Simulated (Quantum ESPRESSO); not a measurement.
# Bi2O3 (P-3m1): the O K absorption edge, part 2 of 2

Aim: the near-edge shape at the O K edge of Bi2O3 (P-3m1), and what the core hole does to it.

Quantum ESPRESSO 7.5; X-ray absorption near-edge structure, plane-wave PAW LDA, one-electron final states by a Lanczos continued fraction.

So far. Step 10 (Spectrum with FCH, O atom 3): Main maxima below 24 eV (height): 3.0 eV (2.88), 7.6 eV (0.35), 13.5 eV (1.42), 14.8 eV (1.48), 17.9 eV (0.92) and 21.1 eV (1.14).  Step 10 (Spectrum with FCH, O atom 3): The hole costs E(hole) − E(ground) = 520.60 eV, and the lowest empty level of the hole cell lies at 12.01 eV, which puts the zero at 532.61 eV. One term is added: -8.83 eV, since the hole is spin-paired here and a spin-polarised one costs that much less in the free atom (computed apart).

## Step 14: Spectrum with FCH, O atom 4

Contents of xspectra.in:

```
&input_xspectra
   calculation='xanes_dipole', edge='K'
   prefix='x', outdir='tmp', xiabs=3, xe0=11.4315
   xonly_plot=.false., x_save_file='xanes.sav'
   xniter=3000, xcheck_conv=20, xerror=0.005
   xcoordcrys=.false., xepsilon(1)=1, xepsilon(2)=0, xepsilon(3)=0
/
&plot
   xnepoint=413, xemin=-10, xemax=45, terminator=.true., cut_occ_states=.true.
   xgamma=0.4
/
&pseudos
   filecore='../O.wfc'
/
&cut_occ
   cut_desmooth=0.1, cut_stepl=0.05, cut_stepu=0.05, cut_ierror=1e-5
/
4 4 4 0 0 0
```

The run is started by

```bash
OMP_NUM_THREADS=1 mpirun --oversubscribe --bind-to none -np 4 xspectra.x -nk 4 -in xspectra.in > xspectra.out
```

Run time: 3.8 min. Hardware: 4 MPI ranks of Intel Xeon Platinum 8488C (Sapphire Rapids), shared host; peak memory 0.38 GiB.

The O K spectrum, O atom 4, full core hole (charged cell) (energy from the lowest empty level; intensity scaled to a mean of 1 over the first 20 eV; the points at xe0, where the cut of filled states can leave a spike, are interpolated; polarised curves are means over the symmetry-equivalent atoms):

```tsv
E (eV)	isotropic	ε ⊥ c	ε ∥ c
-2.0	0.07	0.06	0.07
-1.5	0.08	0.08	0.09
-1.0	0.11	0.10	0.12
-0.5	0.16	0.14	0.20
0.0	0.26	0.21	0.34
0.5	0.52	0.40	0.77
1.0	0.92	0.74	1.29
1.5	1.40	1.32	1.57
2.0	1.78	1.85	1.64
2.5	2.07	2.25	1.72
3.0	2.66	2.82	2.34
3.5	2.75	2.92	2.41
4.0	2.05	2.21	1.73
4.5	1.58	1.70	1.35
5.0	0.98	1.03	0.89
5.5	0.49	0.49	0.49
6.0	0.32	0.29	0.36
6.5	0.32	0.26	0.45
7.0	0.50	0.31	0.88
7.5	0.60	0.35	1.09
8.0	0.53	0.31	0.97
8.5	0.45	0.24	0.87
9.0	0.57	0.26	1.20
9.5	0.63	0.33	1.25
10.0	0.62	0.42	1.03
10.5	0.67	0.56	0.89
11.0	0.74	0.70	0.82
11.5	0.86	0.91	0.76
12.0	0.91	1.03	0.67
12.5	1.00	1.22	0.57
13.0	1.31	1.68	0.56
13.5	1.24	1.58	0.55
14.0	1.11	1.35	0.63
14.5	1.08	1.25	0.74
15.0	1.20	1.37	0.84
15.5	1.27	1.46	0.87
16.0	1.19	1.42	0.74
16.5	1.13	1.26	0.85
17.0	1.05	0.99	1.17
17.5	0.87	0.72	1.16
18.0	0.75	0.61	1.03
18.5	0.55	0.47	0.71
19.0	0.45	0.41	0.52
19.5	0.46	0.45	0.47
20.0	0.55	0.58	0.51
20.5	0.63	0.66	0.58
21.0	0.73	0.78	0.61
21.5	0.78	0.81	0.70
22.0	0.82	0.77	0.91
22.5	0.79	0.66	1.06
23.0	0.77	0.57	1.15
23.5	0.82	0.57	1.33
24.0	0.97	0.68	1.56
24.5	1.11	0.86	1.62
25.0	1.18	1.03	1.49
25.5	1.22	1.19	1.29
26.0	1.09	1.18	0.91
26.5	0.99	1.10	0.76
27.0	0.87	0.96	0.68
27.5	0.82	0.90	0.65
28.0	0.90	0.96	0.79
28.5	0.93	0.98	0.82
29.0	0.84	0.89	0.76
29.5	0.72	0.75	0.66
30.0	0.69	0.73	0.60
30.5	0.74	0.78	0.66
31.0	0.81	0.83	0.78
31.5	0.80	0.83	0.74
32.0	0.74	0.77	0.66
```

Main maxima below 24 eV (height): 3.3 eV (2.89), 7.4 eV (0.60), 13.2 eV (1.34) and 15.4 eV (1.27). 

The hole costs E(hole) − E(ground) = 521.43 eV, and the lowest empty level of the hole cell lies at 12.01 eV, which puts the zero at 533.45 eV. With the free-atom term of -8.83 eV for this edge, the photon energy is 524.62 eV.

## Step 15: Another broadening

Contents of xspectra_plot.in:

```
&input_xspectra
   calculation='xanes_dipole', edge='K'
   prefix='x', outdir='tmp', xiabs=3, xe0=11.4315
   xonly_plot=.true., x_save_file='xanes.sav'
   xniter=3000, xcheck_conv=20, xerror=0.005
   xcoordcrys=.false., xepsilon(1)=1, xepsilon(2)=0, xepsilon(3)=0
/
&plot
   xnepoint=413, xemin=-10, xemax=45, terminator=.true., cut_occ_states=.true.
   gamma_mode='variable', gamma_energy(1)=4, gamma_energy(2)=25, gamma_value(1)=0.3, gamma_value(2)=2.5
/
&pseudos
   filecore='../O.wfc'
/
&cut_occ
   cut_desmooth=0.1, cut_stepl=0.05, cut_stepu=0.05, cut_ierror=1e-5
/
4 4 4 0 0 0
```

The run is started by

```bash
OMP_NUM_THREADS=1 xspectra.x -in xspectra_plot.in > xspectra_plot.out
```

Wall time 3.4 s (1 MPI rank); peak memory 0.05 GiB.

With a Lorentzian half width 0.3 eV up to 4 eV, rising linearly to 2.5 eV at 25 eV (counted from xe0, 0.6 eV below the zero used here), the maxima are 3.3 eV (3.14) and 13.6 eV (1.04).

## Step 16: Supercell with XCH, O atom 3

The holes are 6.7 Å apart. The excited electron is kept in the cell, where it fills the lowest empty states and screens the hole.

Changed against the first core-hole run: core hole to XCH.

Contents of scf.in:

```
&control
   calculation='scf', prefix='x', pseudo_dir='../pp', outdir='tmp', tprnfor=.true.
/
&system
   ibrav=0, nat=15, ntyp=3, nbnd=90
   ecutwfc=50, ecutrho=510
   occupations='smearing', smearing='gaussian', degauss=0.003
/
&electrons
   conv_thr=1.5e-07, electron_maxstep=120
   mixing_beta=0.5
/
ATOMIC_SPECIES
Bi 1.0 Bi.lda-dn-kjpaw.UPF
O0 1.0 O.lda-n-kjpaw-1sch.UPF
O 1.0 O.lda-n-kjpaw.UPF
CELL_PARAMETERS angstrom
  -5.78028475 3.33724896 0.00000000
  -5.78028475 -3.33724896 0.00000000
  3.85352317 0.00000000 5.92725986
ATOMIC_POSITIONS crystal
Bi   0.41450588 0.74783922 0.24351765
Bi   0.74783922 0.08117255 0.24351765
Bi   0.08117255 0.41450588 0.24351765
Bi   0.25216078 0.91882745 0.75648235
Bi   0.58549412 0.25216078 0.75648235
Bi   0.91882745 0.58549412 0.75648235
O0   0.00000000 0.00000000 0.00000000
O    0.33333333 0.33333333 0.00000000
O    0.66666667 0.66666667 0.00000000
O    0.54383957 0.87717290 0.63151871
O    0.87717290 0.21050624 0.63151871
O    0.21050624 0.54383957 0.63151871
O    0.12282710 0.78949376 0.36848129
O    0.45616043 0.12282710 0.36848129
O    0.78949376 0.45616043 0.36848129
K_POINTS automatic
4 4 4 0 0 0
```

The run is started by

```bash
OMP_NUM_THREADS=1 mpirun --oversubscribe --bind-to none -np 4 pw.x -nk 4 -in scf.in > scf.out
```

Wall time 2.2 min (4 MPI ranks); peak memory 0.5 GiB.

Energy with the hole: -3531236.255 eV, cores included.

## Step 17: Spectrum with XCH, O atom 3

Changed against the first core-hole run: core hole to XCH.

Edit xspectra.in of step 14 so:

```diff
@@ -2,3 +2,3 @@
    calculation='xanes_dipole', edge='K'
-   prefix='x', outdir='tmp', xiabs=3, xe0=11.4315
+   prefix='x', outdir='tmp', xiabs=2, xe0=12.1293
    xonly_plot=.false., x_save_file='xanes.sav'
```

The run is started by

```bash
OMP_NUM_THREADS=1 mpirun --oversubscribe --bind-to none -np 4 xspectra.x -nk 4 -in xspectra.in > xspectra.out
```

Elapsed: 3.9 min, on 4 MPI ranks; peak memory 0.38 GiB; 16 min of CPU time.

```tsv
E (eV)	first run	this run
-2.0	0.06	0.07
-1.0	0.11	0.13
0.0	0.25	0.42
1.0	0.94	1.22
2.0	1.74	2.09
3.0	2.87	2.63
4.0	1.98	1.67
5.0	0.93	0.60
6.0	0.27	0.24
7.0	0.28	0.34
8.0	0.33	0.25
9.0	0.24	0.29
10.0	0.44	0.57
11.0	0.73	0.79
12.0	1.02	1.08
13.0	1.37	1.38
14.0	1.36	1.35
15.0	1.46	1.28
16.0	1.00	0.92
17.0	0.82	0.80
18.0	0.92	0.86
19.0	0.79	0.84
20.0	0.93	0.92
21.0	1.13	1.08
22.0	0.85	0.78
23.0	0.73	0.79
24.0	1.04	1.16
25.0	1.51	1.34
26.0	0.89	0.64
27.0	0.43	0.42
28.0	0.49	0.56
29.0	0.63	0.62
30.0	0.59	0.60
31.0	0.71	0.76
32.0	0.72	0.66
```

The scaled spectrum changes by 14 % r.m.s. A shift of -0.4 eV leaves 4 %. The highest intensity below 16 eV goes from 3.0 eV (2.88) to 2.6 eV (2.85).

The photon energy of the zero moves by +0.52 eV.

## Step 18: Cell without a hole, the energy reference

The cell and mesh change for the next run, so it gets a reference energy of its own.

Contents of scf.in:

```
&control
   calculation='scf', prefix='x', pseudo_dir='../pp', outdir='tmp', tprnfor=.true.
/
&system
   ibrav=0, nat=5, ntyp=2, nbnd=28
   ecutwfc=50, ecutrho=510
   occupations='fixed'
/
&electrons
   conv_thr=5.0e-08, electron_maxstep=120
   mixing_beta=0.5
/
ATOMIC_SPECIES
Bi 1.0 Bi.lda-dn-kjpaw.UPF
O 1.0 O.lda-n-kjpaw.UPF
CELL_PARAMETERS angstrom
  3.85352317 0.00000000 0.00000000
  -1.92676158 3.33724896 0.00000000
  0.00000000 0.00000000 5.92725986
ATOMIC_POSITIONS crystal
Bi   0.33333333 0.66666667 0.24351765
Bi   0.66666667 0.33333333 0.75648235
O    0.00000000 0.00000000 0.00000000
O    0.33333333 0.66666667 0.63151871
O    0.66666667 0.33333333 0.36848129
K_POINTS automatic
5 5 3 0 0 0
```

The run is started by

```bash
OMP_NUM_THREADS=1 mpirun --oversubscribe --bind-to none -np 4 pw.x -nk 4 -in scf.in > scf.out
```

It took 13 s on 4 MPI ranks; peak memory 0.18 GiB; 49 s of CPU time.

## Step 19: Cell with FCH, O atom 3

A smaller cell brings the holes closer; here they are 3.9 Å apart.

Changed against the first core-hole run: supercell atoms from 15 to 5.

Edit scf.in of step 18 so:

```diff
@@ -4,5 +4,6 @@
 &system
-   ibrav=0, nat=5, ntyp=2, nbnd=28
+   ibrav=0, nat=5, ntyp=3, nbnd=28
    ecutwfc=50, ecutrho=510
    occupations='fixed'
+   tot_charge=1
 /
@@ -14,2 +15,3 @@
 Bi 1.0 Bi.lda-dn-kjpaw.UPF
+O0 1.0 O.lda-n-kjpaw-1sch.UPF
 O 1.0 O.lda-n-kjpaw.UPF
@@ -22,3 +24,3 @@
 Bi   0.66666667 0.33333333 0.75648235
-O    0.00000000 0.00000000 0.00000000
+O0   0.00000000 0.00000000 0.00000000
 O    0.33333333 0.66666667 0.63151871
```

Elapsed: 12 s, on 4 MPI ranks; peak memory 0.18 GiB.

## Step 20: Spectrum with FCH, O atom 3

Changed against the first core-hole run: supercell atoms from 15 to 5.

Edit xspectra.in of step 17 so:

```diff
@@ -2,3 +2,3 @@
    calculation='xanes_dipole', edge='K'
-   prefix='x', outdir='tmp', xiabs=2, xe0=12.1293
+   prefix='x', outdir='tmp', xiabs=2, xe0=11.1996
    xonly_plot=.false., x_save_file='xanes.sav'
@@ -17,2 +17,2 @@
 /
-4 4 4 0 0 0
+7 7 4 0 0 0
```

The run is started by

```bash
OMP_NUM_THREADS=1 mpirun --oversubscribe --bind-to none -np 4 xspectra.x -nk 4 -in xspectra.in > xspectra.out
```

The job ended after 57 s (4 MPI ranks; peak memory 0.16 GiB; 3.8 min of CPU time).

These settings depart from the first run's and aren't meant as converged.

Against the first run the r.m.s. difference is 15 %. The highest intensity below 16 eV goes from 3.0 eV (2.88) to 2.7 eV (2.62).

```tsv
E (eV)	first run	this run
-2.0	0.06	0.08
-0.5	0.16	0.24
1.0	0.94	1.21
2.5	2.36	2.51
4.0	1.98	1.80
5.5	0.46	0.31
7.0	0.28	0.30
8.5	0.23	0.23
10.0	0.44	0.60
11.5	0.88	0.90
13.0	1.37	1.38
14.5	1.41	1.59
16.0	1.00	0.85
17.5	0.84	0.82
19.0	0.79	0.76
20.5	0.97	1.12
22.0	0.85	0.77
23.5	0.85	1.05
25.0	1.51	1.34
26.5	0.56	0.54
28.0	0.49	0.51
29.5	0.61	0.60
31.0	0.71	0.72
```

## Step 21: With and without the hole

Both curves are counted from their own zero, so only the shift of weight within the empty states shows.

```tsv
E (eV)	no hole	FCH
-2.0	0.07	0.06
-1.0	0.11	0.11
0.0	0.27	0.25
1.0	0.98	0.94
2.0	1.51	1.74
3.0	2.93	2.87
4.0	3.06	1.98
5.0	1.58	0.93
6.0	0.39	0.27
7.0	0.41	0.28
8.0	0.30	0.33
9.0	0.24	0.24
10.0	0.42	0.44
11.0	0.53	0.73
12.0	0.74	1.02
13.0	1.01	1.37
14.0	1.11	1.36
15.0	1.29	1.46
16.0	0.90	1.00
17.0	0.69	0.82
18.0	0.83	0.92
19.0	0.62	0.79
20.0	0.77	0.93
21.0	0.90	1.13
22.0	0.69	0.85
23.0	0.60	0.73
24.0	0.85	1.04
25.0	1.41	1.51
26.0	0.77	0.89
27.0	0.46	0.43
28.0	0.43	0.49
29.0	0.53	0.63
30.0	0.54	0.59
31.0	0.58	0.71
32.0	0.60	0.72
```

With each curve scaled to its own mean, the area from −2 to 6 eV with the hole is 8.9 against 10.6, and the centre of weight from −1 to 20 eV moves by +0.8 eV (first and strongest maxima below 20 eV: 3.4 eV (3.25), 14.9 eV (1.32) and 17.9 eV (0.84) without the hole, 3.0 eV (2.88), 13.5 eV (1.42) and 14.8 eV (1.48) with it): the weight at the onset falls, probably as the absorber's own filled states drop away from the neighbours' empty ones and mix less with them.

## Step 22: Site by site

```tsv
atom	surroundings	onset shift (eV)	energy of the highest intensity below 16 eV
3	6 Bi at 2.65 Å (octahedral, site symmetry -3m)	+0.00	3.0
4	1 Bi at 2.30 Å and 3 Bi at 2.34 Å (tetrahedral, site symmetry 3m)	+0.84	3.3
```

On one energy scale, from the first site's zero:

```tsv
E (eV)	atom 3	atom 4
-2.0	0.06	0.05
-1.0	0.11	0.07
0.0	0.25	0.13
1.0	0.94	0.32
2.0	1.74	1.08
3.0	2.87	1.90
4.0	1.98	2.85
5.0	0.93	1.92
6.0	0.27	0.79
7.0	0.28	0.30
8.0	0.33	0.57
9.0	0.24	0.49
10.0	0.44	0.60
11.0	0.73	0.62
12.0	1.02	0.76
13.0	1.37	0.91
14.0	1.36	1.34
15.0	1.46	1.09
16.0	1.00	1.24
17.0	0.82	1.18
18.0	0.92	0.99
19.0	0.79	0.69
20.0	0.93	0.44
21.0	1.13	0.59
22.0	0.85	0.74
23.0	0.73	0.81
24.0	1.04	0.77
25.0	1.51	1.03
26.0	0.89	1.21
27.0	0.43	1.05
28.0	0.49	0.83
29.0	0.63	0.93
30.0	0.59	0.80
31.0	0.71	0.70
32.0	0.72	0.83
```

## Step 23: Summary of results

```yaml
absorber_and_edge: O K, atom 3 of the ground-state input (counted from 1)
surroundings: 6 Bi at 2.65 Å (octahedral, site symmetry -3m)
highest_intensity_below_16_ev: 3.0 eV above the zero, height 2.88
photon_energy_of_the_zero_with_the_added_terms: 523.8 eV (raw 532.6 eV; LDA puts this hole about 4 eV below PBE, itself good to a few eV)
```

**Reading.** The O K edge of atom 3, with 6 Bi at 2.65 Å (octahedral, site symmetry -3m), has its highest intensity of the first 16 eV at 3.0 eV above the zero, near 527 eV in photon energy (LDA puts this hole about 4 eV below PBE, itself good to a few eV), 2.9 times the mean level of the first 20 eV (Lorentzian half width 0.4 eV). The O K spectra of the 2 sites differ in shape by up to 18 % r.m.s. after the best shift, and their zeros spread over 0.84 eV. With each curve scaled to its own mean, the area from −2 to 6 eV with the hole is 8.9 against 10.6, and the centre of weight from −1 to 20 eV moves by +0.8 eV (first and strongest maxima below 20 eV: 3.4 eV (3.25), 14.9 eV (1.32) and 17.9 eV (0.84) without the hole, 3.0 eV (2.88), 13.5 eV (1.42) and 14.8 eV (1.48) with it): the weight at the onset falls, probably as the absorber's own filled states drop away from the neighbours' empty ones and mix less with them. Changing the core hole to XCH alters the shape by 14 % r.m.s., a modest effect on the whole. A cell with holes 3.9 Å apart changes the curve by 15 % r.m.s. (10 % after the best shift). At the O K edge of atom 3 polarisation matters most near 14.8 eV, where the curves differ by 1.0 on this scale. The structure is a computed Materials Project entry and may be a hypothetical form.

[Logs are printed without paths, hosts, clocks, repeated set-up lines and the standing remarks that a program may print on its own settings, such as how far it seeks lower states.]

[Hosts, paths, dates, database ids (printed as entryN), source tags and the programs' standing remarks are cut or masked in the printed files.]

[Lists of maxima count a maximum above −3 eV only where it reaches 4 % of the highest in the window and stands out from its surroundings by 2 % of it (1.5 % where it reaches 55 %); shoulders and weaker maxima are passed over, and of the rest the first, up to two pre-edge ones and the few strongest are named.]
